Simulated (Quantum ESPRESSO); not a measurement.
# Angle-resolved view of the (110) face of bcc Rb (4-atom slab), part 2 of 5

Wanted: the bands by layer, the work function or ionisation potential, and valence spectra of the (110) face of bcc Rb (4-atom slab).

Quantum ESPRESSO 7.5; DFT, PBEsol, plane waves, ultrasoft GBRV pseudopotentials, scalar-relativistic.

So far: Starting point; Relaxing the atoms.

**3. Self-consistent run**

The self-consistent run comes first.

File scf.in:

```
&control
  calculation = 'scf'
  prefix = 'pes'
  outdir = './tmp'
  pseudo_dir = './pp'
  tprnfor = .true.
/
&system
  ibrav = 0
  nat = 4
  ntyp = 1
  ecutwfc = 40.0
  ecutrho = 200.0
  occupations = 'smearing'
  nbnd = 36
  smearing = 'fd'
  degauss = 0.00367
/
&electrons
  conv_thr = 2.4e-08
  mixing_beta = 0.3
  electron_maxstep = 120
  mixing_mode = 'local-TF'
/
ATOMIC_SPECIES
Rb 85.4678 rb_pbesol_v1.uspp.F.UPF
CELL_PARAMETERS angstrom
 4.854072150 0.000000000 0.000000000
 -6.472094580 4.576462910 0.000000000
 0.000000000 0.000000000 27.889998680
ATOMIC_POSITIONS crystal
Rb 0.000000000 0.000000000 0.713158850
Rb -0.000000200 0.500000000 0.571052950
Rb 0.000000000 0.000000000 0.428947070
Rb -0.000000200 0.500000000 0.286841160
K_POINTS automatic
14 14 1 0 0 0
```

Launch:

```sh
> OMP_NUM_THREADS=1 mpirun -n 4 pw.x -nk 4 -in scf.in > scf.out
```

The log of the run:

```text
[banner, memory and clock lines left out]
Program PWSCF v.7.5 starts

          URL

     Message from routine setup:
     using ibrav=0 with symmetry is DISCOURAGED, use correct ibrav instead

     G-vector sticks info

     bravais-lattice index     =            0
     lattice parameter (alat)  =       9.1729  a.u.
     unit-cell volume          =    4181.0106 (a.u.)^3
     number of atoms/cell      =            4
     number of atomic types    =            1
     number of electrons       =        36.00
     number of Kohn-Sham states=           36
     kinetic-energy cutoff     =      40.0000  Ry
     charge density cutoff     =     200.0000  Ry
     scf convergence threshold =      2.4E-08
     mixing beta               =       0.3000
     number of iterations used =            8  local-TF  mixing
     Exchange-correlation= SLA  PW   PSX  PSC
                           (   1   4  10   8   0   0   0)

     celldm(1)=   9.172867  celldm(2)=   0.000000  celldm(3)=   0.000000
     celldm(4)=   0.000000  celldm(5)=   0.000000  celldm(6)=   0.000000

     crystal axes: (cart. coord. in units of alat)
               a(1) = (   1.000000   0.000000   0.000000 )
               a(2) = (  -1.333333   0.942809   0.000000 )
               a(3) = (   0.000000   0.000000   5.745691 )

     reciprocal axes: (cart. coord. in units 2 pi/alat)
               b(1) = (  1.000000  1.414213 -0.000000 )
               b(2) = (  0.000000  1.060660  0.000000 )
               b(3) = (  0.000000 -0.000000  0.174043 )

     PseudoPot. # 1 for Rb read from file:
     ./pp/rb_pbesol_v1.uspp.F.UPF
     Pseudo is Ultrasoft + core correction, Zval =  9.0
     Generated by new atomic code, or converted to UPF format
     Using radial grid of  881 points,  6 beta functions with:
                l(1) =   0
                l(2) =   0
                l(3) =   1
                l(4) =   1
                l(5) =   2
                l(6) =   2
     Q(r) pseudized with  8 coefficients,  rinner =    1.900   1.900   1.900
                                                       1.900   1.900

     atomic species   valence    mass     pseudopotential
     Rb                9.00    85.46780     Rb( 1.00)

      4 Sym. Ops., with inversion, found ( 2 have fractional translation)

   Cartesian axes

     site n.     atom                  positions (alat units)
         1        Rb     tau(   1) = (   0.0000000   0.0000000   4.0975904  )
         2        Rb     tau(   2) = (  -0.6666667   0.4714045   3.2810938  )
         3        Rb     tau(   3) = (   0.0000000   0.0000000   2.4645973  )
         4        Rb     tau(   4) = (  -0.6666667   0.4714045   1.6481007  )

     number of k points=   100  Fermi-Dirac smearing, width (Ry)=  0.0037

     Number of k-points >= 100: set verbosity='high' to print them.

     Dense  grid:   199847 G-vectors     FFT dimensions: (  45,  72, 240)

     Smooth grid:   143007 G-vectors     FFT dimensions: (  40,  64, 216)

     Initial potential from superposition of free atoms

     starting charge      33.9770, renormalised to      36.0000

     negative rho (up, down):  2.898E-01 0.000E+00
     Starting wfcs are   40 randomized atomic wfcs

     per-process dynamical memory:   409.0 Mb

     Self-consistent Calculation

     iteration #  1     ecut=    40.00 Ry     beta= 0.30
     Davidson diagonalization with overlap
     ethr =  1.00E-02,  avg # of iterations =  7.2

     negative rho (up, down):  2.777E-01 0.000E+00

     total energy              =    -212.66485343 Ry
     estimated scf accuracy    <       0.60409951 Ry

     iteration #  2     ecut=    40.00 Ry     beta= 0.30
     Davidson diagonalization with overlap
     ethr =  1.68E-03,  avg # of iterations =  1.2

     negative rho (up, down):  2.361E-01 0.000E+00

     total energy              =    -212.34395746 Ry
     estimated scf accuracy    <       0.43947258 Ry

     iteration #  3     ecut=    40.00 Ry     beta= 0.30
     Davidson diagonalization with overlap
     ethr =  1.22E-03,  avg # of iterations =  2.1

     negative rho (up, down):  2.399E-01 0.000E+00

     total energy              =    -212.47740804 Ry
     estimated scf accuracy    <       0.06039292 Ry

     iteration #  4     ecut=    40.00 Ry     beta= 0.30
     Davidson diagonalization with overlap
     ethr =  1.68E-04,  avg # of iterations =  5.6

     negative rho (up, down):  2.671E-01 0.000E+00

     total energy              =    -212.46006799 Ry
     estimated scf accuracy    <       0.04943111 Ry

     iteration #  5     ecut=    40.00 Ry     beta= 0.30
     Davidson diagonalization with overlap
     ethr =  1.37E-04,  avg # of iterations =  2.2

     negative rho (up, down):  2.873E-01 0.000E+00

     total energy              =    -212.46615537 Ry
     estimated scf accuracy    <       0.00577620 Ry

     iteration #  6     ecut=    40.00 Ry     beta= 0.30
     Davidson diagonalization with overlap
     ethr =  1.60E-05,  avg # of iterations =  6.2

     negative rho (up, down):  2.862E-01 0.000E+00

     total energy              =    -212.46819923 Ry
     estimated scf accuracy    <       0.00301697 Ry

     iteration #  7     ecut=    40.00 Ry     beta= 0.30
     Davidson diagonalization with overlap
     ethr =  8.38E-06,  avg # of iterations =  5.9

     negative rho (up, down):  2.892E-01 0.000E+00

     total energy              =    -212.46314451 Ry
     estimated scf accuracy    <       0.00737636 Ry

     iteration #  8     ecut=    40.00 Ry     beta= 0.30
     Davidson diagonalization with overlap
     ethr =  8.38E-06,  avg # of iterations =  8.7

     negative rho (up, down):  2.893E-01 0.000E+00

     total energy              =    -212.46612272 Ry
     estimated scf accuracy    <       0.00253753 Ry

     iteration #  9     ecut=    40.00 Ry     beta= 0.30
     Davidson diagonalization with overlap
     ethr =  7.05E-06,  avg # of iterations =  1.0

     negative rho (up, down):  2.888E-01 0.000E+00

     total energy              =    -212.46626096 Ry
     estimated scf accuracy    <       0.00262807 Ry

     iteration # 10     ecut=    40.00 Ry     beta= 0.30
     Davidson diagonalization with overlap
     ethr =  7.05E-06,  avg # of iterations =  1.0

     negative rho (up, down):  2.971E-01 0.000E+00

     total energy              =    -212.46550326 Ry
     estimated scf accuracy    <       0.00294457 Ry

     iteration # 11     ecut=    40.00 Ry     beta= 0.30
     Davidson diagonalization with overlap
     c_bands:  1 eigenvalues not converged
     ethr =  7.05E-06,  avg # of iterations =  9.0

     negative rho (up, down):  2.923E-01 0.000E+00

     total energy              =    -212.46541348 Ry
     estimated scf accuracy    <       0.00139730 Ry

     iteration # 12     ecut=    40.00 Ry     beta= 0.30
     Davidson diagonalization with overlap
     c_bands:  1 eigenvalues not converged
     ethr =  3.88E-06,  avg # of iterations =  7.8

     negative rho (up, down):  2.776E-01 0.000E+00

     total energy              =    -212.46471642 Ry
     estimated scf accuracy    <       0.00138083 Ry

     iteration # 13     ecut=    40.00 Ry     beta= 0.30
     Davidson diagonalization with overlap
     c_bands:  1 eigenvalues not converged
     ethr =  3.84E-06,  avg # of iterations =  2.0

     negative rho (up, down):  2.753E-01 0.000E+00

     total energy              =    -212.46479042 Ry
     estimated scf accuracy    <       0.00018318 Ry

     iteration # 14     ecut=    40.00 Ry     beta= 0.30
     Davidson diagonalization with overlap
     ethr =  5.09E-07,  avg # of iterations =  3.8

     negative rho (up, down):  2.728E-01 0.000E+00

     total energy              =    -212.46478085 Ry
     estimated scf accuracy    <       0.00007860 Ry

     iteration # 15     ecut=    40.00 Ry     beta= 0.30
     Davidson diagonalization with overlap
     ethr =  2.18E-07,  avg # of iterations =  4.4

     negative rho (up, down):  2.702E-01 0.000E+00

     total energy              =    -212.46481682 Ry
     estimated scf accuracy    <       0.00000945 Ry

     iteration # 16     ecut=    40.00 Ry     beta= 0.30
     Davidson diagonalization with overlap
     ethr =  2.63E-08,  avg # of iterations =  3.0

     negative rho (up, down):  2.699E-01 0.000E+00

     total energy              =    -212.46483406 Ry
     estimated scf accuracy    <       0.00002478 Ry

     iteration # 17     ecut=    40.00 Ry     beta= 0.30
     Davidson diagonalization with overlap
     ethr =  2.63E-08,  avg # of iterations =  2.0

     negative rho (up, down):  2.729E-01 0.000E+00

     total energy              =    -212.46479182 Ry
     estimated scf accuracy    <       0.00004532 Ry

     iteration # 18     ecut=    40.00 Ry     beta= 0.30
     Davidson diagonalization with overlap
     ethr =  2.63E-08,  avg # of iterations =  2.6

     negative rho (up, down):  2.731E-01 0.000E+00

     total energy              =    -212.46481230 Ry
     estimated scf accuracy    <       0.00000106 Ry

     iteration # 19     ecut=    40.00 Ry     beta= 0.30
     Davidson diagonalization with overlap
     ethr =  2.96E-09,  avg # of iterations =  3.7

     negative rho (up, down):  2.729E-01 0.000E+00

     total energy              =    -212.46481299 Ry
     estimated scf accuracy    <       0.00000025 Ry

     iteration # 20     ecut=    40.00 Ry     beta= 0.30
     Davidson diagonalization with overlap
     ethr =  7.01E-10,  avg # of iterations =  2.0

     negative rho (up, down):  2.732E-01 0.000E+00

     total energy              =    -212.46481290 Ry
     estimated scf accuracy    <       0.00000018 Ry

     iteration # 21     ecut=    40.00 Ry     beta= 0.30
     Davidson diagonalization with overlap
     ethr =  5.11E-10,  avg # of iterations =  2.0

     negative rho (up, down):  2.731E-01 0.000E+00

     End of self-consistent calculation

     Number of k-points >= 100: set verbosity='high' to print the bands.

     the Fermi energy is     0.2457 ev

!    total energy              =    -212.46481286 Ry
     estimated scf accuracy    <       0.00000002 Ry
     smearing contrib. (-TS)   =      -0.00229486 Ry
     internal energy E=F+TS    =    -212.46251800 Ry

     The total energy is F=E-TS. E is the sum of the following terms:
     one-electron contribution =    -464.35561714 Ry
     hartree contribution      =     232.74674924 Ry
     xc contribution           =     -51.54332107 Ry
     ewald contribution        =      70.68967096 Ry

     convergence has been achieved in  21 iterations

     negative rho (up, down):  2.731E-01 0.000E+00

     Forces acting on atoms (cartesian axes, Ry/au):

     atom    1 type  1   force =     0.00000000    0.00000000   -0.00048311
     atom    2 type  1   force =     0.00000000    0.00000000    0.00025129
     atom    3 type  1   force =     0.00000000    0.00000000   -0.00025129
     atom    4 type  1   force =     0.00000000    0.00000000    0.00048311

     Total force =     0.000770     Total SCF correction =     0.000224
     SCF correction compared to forces is large: reduce conv_thr to get better values

     XML data file, charge density, pseudopotentials, collected wavefunctions

                                        0.00s GPU  (    2646 calls)
```

It took 13 min on 4 MPI ranks of Intel Xeon 6975P-C (Granite Rapids), shared host; 53 min of CPU time.

This step gave:

* free energy: -2890.7310 eV
* Fermi energy: 0.2457 eV

**4. Planar potential and vacuum level**

pp.x writes the bare plus Hartree potential and average.x takes its planar mean, whose flat part in the vacuum is the vacuum level.

File pp.in:

```
&inputpp
  prefix = 'pes'
  outdir = './tmp'
  filplot = 'v.dat'
  plot_num = 11
/
```

File average.in:

```
1
v.dat
1.0
400
3
3.779
```

Launch:

```sh
> OMP_NUM_THREADS=1 pp.x -in pp.in > pp.out
> OMP_NUM_THREADS=1 average.x < average.in > average.out
```

The log of the run:

```text
[banner, memory and clock lines left out]
Program POST-PROC v.7.5 starts

          URL

     ./tmp/pes.save/

     IMPORTANT: XC functional enforced from input :
     Exchange-correlation= PBESOL
                           (   1   4  10   8   0   0   0)
     Any further DFT definition will be discarded
     Please, verify this is what you really want

     G-vector sticks info

     negative rho (up, down):  2.731E-01 0.000E+00

     Calling punch_plot, plot_num =  11
     Writing data to file  v.dat
     Message from routine chdens:
     namelist plot not found or invalid, exiting
```

The job ended after 5 s (1 MPI rank).

Numbers from this step:

```yaml
work_function_upper_face: 2.283 eV
work_function_lower_face: 2.283 eV
```

From the Fermi level. Planar mean, electrostatic potential against z:

```
z (Å)  planar mean, electrostatic potential (eV)
    0                                       2.28
    1                                       2.28
    2                                       2.28
    3                                       2.28
    4                                       2.26
    5                                       2.16
    6                                       1.74
    7                                    -0.0287
    8                                      -8.58
    9                                      0.323
   10                                       1.88
   11                                      0.137
   12                                      -8.46
   13                                      0.454
   14                                       1.87
   15                                    -0.0244
   16                                      -8.35
   17                                      0.577
   18                                       1.87
   19                                     -0.221
   20                                      -8.33
   21                                      0.358
   22                                       1.81
   23                                       2.18
   24                                       2.26
   25                                       2.28
   26                                       2.28
   27                                       2.28
```

(Continued in part 3 of 5.)

[Logs are printed without paths, hosts, clocks, repeated set-up lines and the standing remarks that a program may print on its own settings, such as how far it seeks lower states.]

[Hosts, paths, dates, database ids (printed as entryN), source tags and the programs' standing remarks are cut or masked in the printed files.]

[Maps of the electrostatic potential energy from the unnamed code leave out the sawtooth potential of an applied field or a dipole correction, so their vacuum need not be flat; work functions include it.]
